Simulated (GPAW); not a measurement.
**Se K ELNES/XANES of ZnCdSe2 (P3m1) from DFT**

Wanted: the Se K-edge spectrum of ZnCdSe2 (P3m1), site by site, with its photon-energy scale.

Calculated with GPAW 26.7.0; X-ray absorption from dipole matrix elements to empty bands, plane-wave PAW LDA.

Most raw output is cut from this account.

## (1) The structure

The structure is trigonal, space group P3m1 (No. 156). The conventional cell has a = 4.225 Å, b = 4.225 Å, c = 6.925 Å, α = 90.00°, β = 90.00°, γ = 120.00°. Cd has 4 Se at 2.64 to 2.69 Å nearest. Nearest to Se lie 1 Zn at 2.48 Å and 3 Cd at 2.64 Å. Nearest to Se lie 3 Zn at 2.55 Å and 1 Cd at 2.69 Å. Nearest to Zn lie 4 Se at 2.48 to 2.55 Å. Farther neighbours and most contacts between anions are not listed.

Structure file:

```xyz
4
Lattice="4.2250 0.0000 0.0000 -2.1125 3.6589 0.0000 0.0000 0.0000 6.9253" Properties=species:S:1:pos:R:3 pbc="T T T"
Cd    2.1125    1.2196    3.4428
Se    0.0000    0.0000    4.4474
Se    2.1125    1.2196    0.7517
Zn    0.0000    0.0000    0.0009
```

## (2) The field without a hole

The ground state comes first: it tells whether the system has a gap, which decides how the excited electron is treated.

scf.py reads:

```python
import numpy as np
from ase import Atoms
from ase.parallel import parprint, paropen
from gpaw import GPAW, PW, FermiDirac, Mixer, MixerDif, setup_paths
from gpaw.test import gen
setup_paths.insert(0, '.')
gen('Se', name='nch1s', xcname='LDA', corehole=(1, 0, 0), write_xml=True)
from gpaw.mpi import world
world.barrier()

atoms = Atoms('CdSe2Zn',
    cell=[[4.22496852, 0, 0],
     [-2.11248426, 3.65893006, 0],
     [0, 0, 6.925334]],
    scaled_positions=[[0.66666667, 0.33333333, 0.497138],
     [0, 0, 0.642196],
     [0.66666667, 0.33333333, 0.10854],
     [0, 0, 0.000126]],
    pbc=True)
atoms.calc = calc = GPAW(legacy_gpaw=True, mode=PW(430, force_complex_dtype=True), xc='LDA', setups={1: 'nch1s'},
    kpts={'size': (7, 7, 4), 'gamma': True}, occupations=FermiDirac(0.05),
    charge=0, mixer=Mixer(0.1, 5, 50), maxiter=150,
    convergence={'density': 0.0001, 'eigenstates': 1e-6}, txt='scf.txt')
energy = atoms.get_potential_energy() + calc.get_reference_energy()
ef = calc.get_fermi_level()
out = dict(energy=energy, fermi=ef, forces=atoms.get_forces().tolist())
parprint(f'all-electron energy {energy:.4f} eV, Fermi level {ef:.4f} eV')
ev = np.array([[calc.get_eigenvalues(k, s) for k in range(len(calc.get_ibz_k_points()))] for s in range(calc.get_number_of_spins())])
out['homo'], out['lumo'], out['counts'] = ev[ev < ef].max(), ev[ev > ef].min(), sorted(set((ev < ef).sum((0, 2)).tolist()))
out['filled'] = (ev[:, 0] < ef).sum(1).tolist()
import json
with paropen('out.json', 'w') as f:
    json.dump(out, f)
```

Launch:

```console
> OMP_NUM_THREADS=1 mpirun -n 4 gpaw python scf.py
```

Elapsed: 13 s, on 4 MPI ranks of Intel Xeon Platinum 8488C (Sapphire Rapids), shared host; peak memory 0.21 GiB.

The mesh shows a gap of 0.40 eV, so the hole is first treated in a charged cell, without the excited electron.

## (3) Spectrum without a core hole, Se atom 2

Without a hole the spectrum is the empty density of states of the right symmetry on the absorber, weighted by matrix elements. It needs only the small cell and serves as the baseline. The data set with a hole of occupation 0 only carries the core orbital.

The absorber has 1 Zn at 2.48 Å and 3 Cd at 2.64 Å (distorted tetrahedral, site symmetry 3m).

xas.py reads:

```python
import numpy as np
from ase import Atoms
from ase.parallel import parprint, paropen
from gpaw import GPAW, PW, FermiDirac, Mixer, MixerDif, setup_paths
from gpaw.test import gen
setup_paths.insert(0, '.')
gen('Se', name='nch1s', xcname='LDA', corehole=(1, 0, 0), write_xml=True)
from gpaw.mpi import world
world.barrier()

atoms = Atoms('CdSe2Zn',
    cell=[[4.22496852, 0, 0],
     [-2.11248426, 3.65893006, 0],
     [0, 0, 6.925334]],
    scaled_positions=[[0.66666667, 0.33333333, 0.497138],
     [0, 0, 0.642196],
     [0.66666667, 0.33333333, 0.10854],
     [0, 0, 0.000126]],
    pbc=True)
atoms.calc = calc = GPAW(legacy_gpaw=True, mode=PW(430, force_complex_dtype=True), xc='LDA', setups={1: 'nch1s'},
    kpts={'size': (7, 7, 4), 'gamma': True}, occupations=FermiDirac(0.02),
    charge=0, mixer=Mixer(0.1, 5, 50), maxiter=150,
    convergence={'density': 0.0001, 'eigenstates': 1e-6}, txt='scf.txt')
energy = atoms.get_potential_energy() + calc.get_reference_energy()
ef = calc.get_fermi_level()
out = dict(energy=energy, fermi=ef, forces=atoms.get_forces().tolist())
parprint(f'all-electron energy {energy:.4f} eV, Fermi level {ef:.4f} eV')
ev = np.array([[calc.get_eigenvalues(k, s) for k in range(len(calc.get_ibz_k_points()))] for s in range(calc.get_number_of_spins())])
out['homo'], out['lumo'], out['counts'] = ev[ev < ef].max(), ev[ev > ef].min(), sorted(set((ev < ef).sum((0, 2)).tolist()))
out['filled'] = (ev[:, 0] < ef).sum(1).tolist()

from ase.units import Ha
from gpaw.xas import dipole_matrix_elements
nb = int(calc.get_number_of_electrons() / 2) + 67
top, nb = nb, nb + 8 + nb // 12
nscf = calc.fixed_density(kpts={'size': (5, 5, 3), 'gamma': True}, nbands=nb,
    convergence={'bands': top, 'eigenstates': 5e-3}, maxiter=60, txt='nscf.txt')
cell = atoms.cell.array
ops = [cell.T @ U.T @ np.linalg.inv(cell.T) for U in nscf.wfs.kd.symmetry.op_scc]
filled = [18]  # bands filled in the ground state, by spin
E = np.arange(-25, 34, 0.1)
fwhm = np.interp(E, [4, 25], [2.33, 3.5])
Y, X, zero, highest = 0, 0, 1e9, 1e9
for spin in range(nscf.get_number_of_spins()):
    wfs = nscf.wfs
    mine = wfs.bd.get_slice()  # this rank's bands
    A = dipole_matrix_elements(wfs.setups[1])
    eps = np.zeros((wfs.kd.nibzkpts, nb))
    d = np.zeros((3, A.shape[1], wfs.kd.nibzkpts, nb), complex)
    for kpt in wfs.kpt_u:
        if kpt.s == spin and 1 in kpt.P_ani:
            eps[kpt.k, mine] = kpt.eps_n * Ha
            d[:, :, kpt.k, mine] = (kpt.weight * wfs.nspins / 2) ** 0.5 * np.inner(A, kpt.P_ani[1])
    world.sum(eps)
    world.sum(d)
    T = np.einsum('amkn,bmkn->abkn', d, d.conj()).real
    T = sum(np.einsum('ai,ijkn,bj->abkn', R, T, R) for R in ops) / len(ops)
    empty = np.ones_like(eps, bool) & (np.arange(nb) >= filled[spin])
    zero, highest = min(zero, eps[empty].min()), min(highest, eps[:, top - 1].min())
    lines = [(eps, T, empty)] if spin == 0 else lines + [(eps, T, empty)]
for eps, T, empty in lines:
    f = np.einsum('aakn->akn', T).reshape(3, -1)
    x = eps.ravel() - zero
    w = np.interp(x, E, fwhm) / 2.35482
    g = np.exp(-0.5 * ((E[:, None] - x) / w) ** 2) / (w * (2 * np.pi) ** 0.5)
    Y = Y + (f * empty.ravel()) @ g.T
    X = X + (f * ~empty.ravel()) @ g.T
out.update(E=E.round(2).tolist(), xas=Y.tolist(), xes=X.tolist(), zero=zero, valid=highest - zero, nk=len(eps), nb=nb)
for i in range(0, len(E), 10):
    parprint(f'{E[i]:7.2f}', *(f'{v:10.3e}' for v in Y[:, i]))
import json
with paropen('out.json', 'w') as f:
    json.dump(out, f)
```

Launch:

```console
> OMP_NUM_THREADS=1 mpirun -n 4 gpaw python xas.py
```

It took 24 s on 4 MPI ranks; peak memory 0.29 GiB.

The Se K spectrum, Se atom 2, no core hole (energy from the lowest empty level; intensity scaled to a mean of 1 over the first 20 eV; polarised curves are means over the symmetry-equivalent atoms):

```tsv
E (eV)	isotropic	ε ⊥ c	ε ∥ c
-2.0	0.00	0.00	0.00
-1.0	0.00	0.00	0.00
0.0	0.04	0.03	0.05
1.0	0.21	0.19	0.25
2.0	0.63	0.60	0.69
3.0	1.07	1.06	1.09
4.0	1.31	1.33	1.29
5.0	1.45	1.44	1.47
6.0	1.58	1.51	1.74
7.0	1.67	1.61	1.80
8.0	1.55	1.63	1.41
9.0	1.29	1.40	1.07
10.0	0.96	0.96	0.96
11.0	0.70	0.61	0.88
12.0	0.62	0.52	0.82
13.0	0.76	0.71	0.85
14.0	0.97	0.98	0.94
15.0	1.03	1.04	1.01
16.0	0.95	0.91	1.03
17.0	0.88	0.81	1.00
18.0	0.89	0.86	0.96
19.0	0.91	0.92	0.87
20.0	0.87	0.90	0.81
21.0	0.82	0.81	0.83
22.0	0.81	0.76	0.92
23.0	0.85	0.80	0.95
24.0	0.92	0.92	0.91
25.0	1.01	1.07	0.88
26.0	1.05	1.13	0.89
27.0	0.98	1.02	0.90
28.0	0.86	0.84	0.90
29.0	0.81	0.76	0.91
30.0	0.87	0.86	0.90
31.0	0.98	1.04	0.85
32.0	1.07	1.20	0.81
```

Main maxima below 30 eV (height): 7.0 eV (1.67), 14.8 eV (1.03), 18.8 eV (0.91) and 25.8 eV (1.05). A K edge sees empty p states on the absorber.

The same matrix elements for filled bands give the Se K emission of Se atom 2 (ground-state approximation; energy from the lowest empty level, largest value 1):

```tsv
E (eV)	emission
-24.00	0.00
-23.25	0.00
-22.50	0.00
-21.75	0.00
-21.00	0.00
-20.25	0.00
-19.50	0.00
-18.75	0.00
-18.00	0.00
-17.25	0.00
-16.50	0.00
-15.75	0.00
-15.00	0.00
-14.25	0.00
-13.50	0.00
-12.75	0.00
-12.00	0.00
-11.25	0.00
-10.50	0.00
-9.75	0.01
-9.00	0.04
-8.25	0.06
-7.50	0.07
-6.75	0.07
-6.00	0.10
-5.25	0.21
-4.50	0.34
-3.75	0.48
-3.00	0.68
-2.25	0.92
-1.50	0.99
-0.75	0.74
0.00	0.38
0.75	0.12
1.50	0.03
2.25	0.00
3.00	0.00
```

Emission maxima: -1.8 eV (1.00).

## (4) Spectrum without a core hole, Se atom 3

The absorber has 3 Zn at 2.55 Å and 1 Cd at 2.69 Å (distorted tetrahedral, site symmetry 3m).

xas.py, as its differences from that of step 3:

```diff
@@ -19,3 +19,3 @@
     pbc=True)
-atoms.calc = calc = GPAW(legacy_gpaw=True, mode=PW(430, force_complex_dtype=True), xc='LDA', setups={1: 'nch1s'},
+atoms.calc = calc = GPAW(legacy_gpaw=True, mode=PW(430, force_complex_dtype=True), xc='LDA', setups={2: 'nch1s'},
     kpts={'size': (7, 7, 4), 'gamma': True}, occupations=FermiDirac(0.02),
@@ -46,3 +46,3 @@
     mine = wfs.bd.get_slice()  # this rank's bands
-    A = dipole_matrix_elements(wfs.setups[1])
+    A = dipole_matrix_elements(wfs.setups[2])
     eps = np.zeros((wfs.kd.nibzkpts, nb))
@@ -50,5 +50,5 @@
     for kpt in wfs.kpt_u:
-        if kpt.s == spin and 1 in kpt.P_ani:
+        if kpt.s == spin and 2 in kpt.P_ani:
             eps[kpt.k, mine] = kpt.eps_n * Ha
-            d[:, :, kpt.k, mine] = (kpt.weight * wfs.nspins / 2) ** 0.5 * np.inner(A, kpt.P_ani[1])
+            d[:, :, kpt.k, mine] = (kpt.weight * wfs.nspins / 2) ** 0.5 * np.inner(A, kpt.P_ani[2])
     world.sum(eps)
```

Run time: 23 s. Hardware: 4 MPI ranks; peak memory 0.29 GiB; 93 s of CPU time.

The Se K spectrum, Se atom 3, no core hole (energy from the lowest empty level; intensity scaled to a mean of 1 over the first 20 eV; polarised curves are means over the symmetry-equivalent atoms):

```tsv
E (eV)	isotropic	ε ⊥ c	ε ∥ c
-2.0	0.00	0.00	0.00
-1.4	0.00	0.00	0.00
-0.8	0.01	0.01	0.01
-0.2	0.03	0.03	0.03
0.4	0.11	0.11	0.11
1.0	0.27	0.27	0.29
1.6	0.55	0.53	0.60
2.2	0.89	0.85	0.97
2.8	1.19	1.14	1.28
3.4	1.36	1.34	1.42
4.0	1.42	1.43	1.40
4.6	1.40	1.44	1.31
5.2	1.38	1.44	1.26
5.8	1.44	1.49	1.34
6.4	1.55	1.57	1.50
7.0	1.63	1.64	1.60
7.6	1.58	1.61	1.53
8.2	1.42	1.48	1.31
8.8	1.22	1.29	1.10
9.4	1.03	1.06	0.97
10.0	0.86	0.84	0.91
10.6	0.73	0.66	0.87
11.2	0.68	0.59	0.84
11.8	0.69	0.63	0.82
12.4	0.77	0.75	0.81
13.0	0.85	0.87	0.79
13.6	0.89	0.95	0.76
14.2	0.88	0.96	0.74
14.8	0.86	0.92	0.73
15.4	0.83	0.87	0.76
16.0	0.83	0.84	0.80
16.6	0.86	0.86	0.86
17.2	0.92	0.93	0.91
17.8	0.98	1.01	0.94
18.4	1.01	1.06	0.91
19.0	0.99	1.06	0.86
19.6	0.92	0.99	0.79
20.2	0.84	0.89	0.75
20.8	0.78	0.80	0.75
21.4	0.75	0.73	0.78
22.0	0.75	0.70	0.83
22.6	0.77	0.72	0.86
23.2	0.80	0.77	0.87
23.8	0.85	0.84	0.87
24.4	0.91	0.93	0.87
25.0	0.96	1.00	0.89
25.6	0.99	1.02	0.92
26.2	0.97	0.98	0.95
26.8	0.92	0.89	0.97
27.4	0.84	0.77	0.98
28.0	0.78	0.68	0.98
28.6	0.75	0.64	0.99
29.2	0.77	0.65	1.01
29.8	0.83	0.72	1.03
30.4	0.91	0.84	1.04
31.0	0.99	0.97	1.04
31.6	1.05	1.07	1.01
```

Main maxima below 30 eV (height): 4.0 eV (1.42), 7.2 eV (1.63), 13.8 eV (0.89), 18.4 eV (1.01) and 25.6 eV (0.99). 

The same matrix elements for filled bands give the Se K emission of Se atom 3 (ground-state approximation; energy from the lowest empty level, largest value 1):

```tsv
E (eV)	emission
-24.00	0.00
-23.25	0.00
-22.50	0.00
-21.75	0.00
-21.00	0.00
-20.25	0.00
-19.50	0.00
-18.75	0.00
-18.00	0.00
-17.25	0.00
-16.50	0.00
-15.75	0.00
-15.00	0.00
-14.25	0.00
-13.50	0.00
-12.75	0.00
-12.00	0.00
-11.25	0.00
-10.50	0.00
-9.75	0.00
-9.00	0.01
-8.25	0.03
-7.50	0.06
-6.75	0.09
-6.00	0.14
-5.25	0.23
-4.50	0.35
-3.75	0.51
-3.00	0.76
-2.25	0.97
-1.50	0.94
-0.75	0.63
0.00	0.28
0.75	0.08
1.50	0.01
2.25	0.00
3.00	0.00
```

Emission maxima: -2.0 eV (1.00).

## (5) Supercell without a hole, the energy reference

The photon energy needs a difference of total energies, so the cell and mesh of the coming hole run are first run without a hole.

scf.py, as its differences from that of step 2:

```diff
@@ -10,13 +10,21 @@
 
-atoms = Atoms('CdSe2Zn',
-    cell=[[4.22496852, 0, 0],
-     [-2.11248426, 3.65893006, 0],
-     [0, 0, 6.925334]],
-    scaled_positions=[[0.66666667, 0.33333333, 0.497138],
-     [0, 0, 0.642196],
-     [0.66666667, 0.33333333, 0.10854],
-     [0, 0, 0.000126]],
+atoms = Atoms('Cd3Se6Zn3',
+    cell=[[-6.33745277, 3.65893006, 0],
+     [0, 7.31786013, 0],
+     [2.11248426, -3.65893006, -6.925334]],
+    scaled_positions=[[0.500954, 0.16762067, 0.502862],
+     [0.83428733, 0.500954, 0.502862],
+     [0.16762067, 0.83428733, 0.502862],
+     [0.78593467, 0.78593467, 0.357804],
+     [0.119268, 0.119268, 0.357804],
+     [0.45260133, 0.45260133, 0.357804],
+     [0.63048667, 0.29715333, 0.89146],
+     [0.96382, 0.63048667, 0.89146],
+     [0.29715333, 0.96382, 0.89146],
+     [0.999958, 0.999958, 0.999874],
+     [0.33329133, 0.33329133, 0.999874],
+     [0.66662467, 0.66662467, 0.999874]],
     pbc=True)
-atoms.calc = calc = GPAW(legacy_gpaw=True, mode=PW(430, force_complex_dtype=True), xc='LDA', setups={1: 'nch1s'},
-    kpts={'size': (7, 7, 4), 'gamma': True}, occupations=FermiDirac(0.05),
+atoms.calc = calc = GPAW(legacy_gpaw=True, mode=PW(430, force_complex_dtype=True), xc='LDA', setups={3: 'nch1s'},
+    kpts={'size': (3, 3, 3), 'gamma': True}, occupations=FermiDirac(0.02),
     charge=0, mixer=Mixer(0.1, 5, 50), maxiter=150,
```

Launch:

```console
> OMP_NUM_THREADS=1 mpirun -n 4 gpaw python scf.py
```

Wall time 29 s (4 MPI ranks); peak memory 0.32 GiB.

Reference energy: -998616.812 eV with the cores included.

## (6) Spectrum with FCH, Se atom 2

The holes are 7.3 Å apart. In GPAW the data set carries the hole's charge, so charge=0 means a charged cell and charge=-1 a neutral one. The excited electron is left out and a uniform background balances the charge. After the field has converged, empty bands are computed with the density fixed and the dipole matrix elements are summed.

xas.py, as its differences from that of step 4:

```diff
@@ -6,3 +6,3 @@
 setup_paths.insert(0, '.')
-gen('Se', name='nch1s', xcname='LDA', corehole=(1, 0, 0), write_xml=True)
+gen('Se', name='fch1s', xcname='LDA', corehole=(1, 0, 1), write_xml=True)
 from gpaw.mpi import world
@@ -10,13 +10,21 @@
 
-atoms = Atoms('CdSe2Zn',
-    cell=[[4.22496852, 0, 0],
-     [-2.11248426, 3.65893006, 0],
-     [0, 0, 6.925334]],
-    scaled_positions=[[0.66666667, 0.33333333, 0.497138],
-     [0, 0, 0.642196],
-     [0.66666667, 0.33333333, 0.10854],
-     [0, 0, 0.000126]],
+atoms = Atoms('Cd3Se6Zn3',
+    cell=[[-6.33745277, 3.65893006, 0],
+     [0, 7.31786013, 0],
+     [2.11248426, -3.65893006, -6.925334]],
+    scaled_positions=[[0.500954, 0.16762067, 0.502862],
+     [0.83428733, 0.500954, 0.502862],
+     [0.16762067, 0.83428733, 0.502862],
+     [0.78593467, 0.78593467, 0.357804],
+     [0.119268, 0.119268, 0.357804],
+     [0.45260133, 0.45260133, 0.357804],
+     [0.63048667, 0.29715333, 0.89146],
+     [0.96382, 0.63048667, 0.89146],
+     [0.29715333, 0.96382, 0.89146],
+     [0.999958, 0.999958, 0.999874],
+     [0.33329133, 0.33329133, 0.999874],
+     [0.66662467, 0.66662467, 0.999874]],
     pbc=True)
-atoms.calc = calc = GPAW(legacy_gpaw=True, mode=PW(430, force_complex_dtype=True), xc='LDA', setups={2: 'nch1s'},
-    kpts={'size': (7, 7, 4), 'gamma': True}, occupations=FermiDirac(0.02),
+atoms.calc = calc = GPAW(legacy_gpaw=True, mode=PW(430, force_complex_dtype=True), xc='LDA', setups={3: 'fch1s'},
+    kpts={'size': (3, 3, 3), 'gamma': True}, occupations=FermiDirac(0.02),
     charge=0, mixer=Mixer(0.1, 5, 50), maxiter=150,
@@ -33,5 +41,5 @@
 from gpaw.xas import dipole_matrix_elements
-nb = int(calc.get_number_of_electrons() / 2) + 67
+nb = int(calc.get_number_of_electrons() / 2) + 193
 top, nb = nb, nb + 8 + nb // 12
-nscf = calc.fixed_density(kpts={'size': (5, 5, 3), 'gamma': True}, nbands=nb,
+nscf = calc.fixed_density(kpts={'size': (3, 3, 3), 'gamma': True}, nbands=nb,
     convergence={'bands': top, 'eigenstates': 5e-3}, maxiter=60, txt='nscf.txt')
@@ -39,4 +47,4 @@
 ops = [cell.T @ U.T @ np.linalg.inv(cell.T) for U in nscf.wfs.kd.symmetry.op_scc]
-filled = [18]  # bands filled in the ground state, by spin
-E = np.arange(-25, 34, 0.1)
+filled = [54]  # bands filled in the ground state, by spin
+E = np.arange(-6, 34, 0.1)
 fwhm = np.interp(E, [4, 25], [2.33, 3.5])
@@ -46,3 +54,3 @@
     mine = wfs.bd.get_slice()  # this rank's bands
-    A = dipole_matrix_elements(wfs.setups[2])
+    A = dipole_matrix_elements(wfs.setups[3])
     eps = np.zeros((wfs.kd.nibzkpts, nb))
@@ -50,5 +58,5 @@
     for kpt in wfs.kpt_u:
-        if kpt.s == spin and 2 in kpt.P_ani:
+        if kpt.s == spin and 3 in kpt.P_ani:
             eps[kpt.k, mine] = kpt.eps_n * Ha
-            d[:, :, kpt.k, mine] = (kpt.weight * wfs.nspins / 2) ** 0.5 * np.inner(A, kpt.P_ani[2])
+            d[:, :, kpt.k, mine] = (kpt.weight * wfs.nspins / 2) ** 0.5 * np.inner(A, kpt.P_ani[3])
     world.sum(eps)
```

Launch:

```console
> OMP_NUM_THREADS=1 mpirun -n 4 gpaw python xas.py
```

The job ended after 2.3 min (4 MPI ranks; peak memory 0.56 GiB; 9.2 min of CPU time).

The Se K spectrum, Se atom 2, full core hole (charged cell) (energy from the lowest empty level; intensity scaled to a mean of 1 over the first 20 eV; polarised curves are means over the symmetry-equivalent atoms):

```tsv
E (eV)	isotropic	ε ⊥ c	ε ∥ c
-2.0	0.00	0.00	0.00
-1.5	0.00	0.00	0.00
-1.0	0.00	0.00	0.01
-0.5	0.02	0.02	0.02
0.0	0.05	0.05	0.06
0.5	0.15	0.14	0.16
1.0	0.31	0.30	0.34
1.5	0.57	0.55	0.61
2.0	0.87	0.84	0.92
2.5	1.13	1.10	1.19
3.0	1.29	1.26	1.35
3.5	1.37	1.34	1.42
4.0	1.41	1.38	1.47
4.5	1.46	1.42	1.52
5.0	1.51	1.47	1.59
5.5	1.56	1.52	1.66
6.0	1.61	1.55	1.72
6.5	1.60	1.55	1.72
7.0	1.54	1.50	1.61
7.5	1.41	1.41	1.40
8.0	1.25	1.30	1.15
8.5	1.09	1.16	0.94
9.0	0.95	1.02	0.82
9.5	0.85	0.87	0.79
10.0	0.76	0.73	0.80
10.5	0.69	0.63	0.81
11.0	0.65	0.57	0.81
11.5	0.65	0.56	0.82
12.0	0.68	0.60	0.85
12.5	0.75	0.68	0.90
13.0	0.83	0.77	0.95
13.5	0.91	0.87	0.98
14.0	0.96	0.95	0.99
14.5	1.00	1.00	1.00
15.0	1.02	1.03	1.00
15.5	1.03	1.03	1.02
16.0	1.02	1.02	1.03
16.5	1.01	0.99	1.05
17.0	0.99	0.97	1.04
17.5	0.96	0.94	1.01
18.0	0.93	0.91	0.97
18.5	0.89	0.87	0.91
19.0	0.85	0.84	0.86
19.5	0.83	0.83	0.83
20.0	0.83	0.83	0.82
20.5	0.85	0.85	0.84
21.0	0.88	0.89	0.88
21.5	0.93	0.93	0.93
22.0	0.98	0.97	0.98
22.5	1.02	1.02	1.02
23.0	1.05	1.06	1.04
23.5	1.07	1.09	1.04
24.0	1.08	1.11	1.01
24.5	1.07	1.12	0.98
25.0	1.05	1.10	0.94
25.5	1.02	1.07	0.91
26.0	0.99	1.03	0.90
26.5	0.97	0.99	0.91
27.0	0.95	0.96	0.94
27.5	0.96	0.95	0.96
28.0	0.97	0.96	0.99
28.5	0.99	0.99	0.99
29.0	1.01	1.03	0.99
29.5	1.03	1.07	0.96
30.0	1.05	1.11	0.93
30.5	1.05	1.13	0.89
31.0	1.06	1.15	0.87
31.5	1.06	1.15	0.87
32.0	1.06	1.15	0.88
```

Main maxima below 30 eV (height): 6.2 eV (1.61), 15.6 eV (1.03) and 24.0 eV (1.08). 

(Continued in part 2 of 2.)

[Logs are printed without paths, hosts, clocks, repeated set-up lines and the standing remarks that a program may print on its own settings, such as how far it seeks lower states.]

[Hosts, paths, dates, database ids (printed as entryN), source tags and the programs' standing remarks are cut or masked in the printed files.]

[Lists of maxima count a maximum above −3 eV only where it reaches 4 % of the highest in the window and stands out from its surroundings by 2 % of it (1.5 % where it reaches 55 %); shoulders and weaker maxima are passed over, and of the rest the first, up to two pre-edge ones and the few strongest are named.]
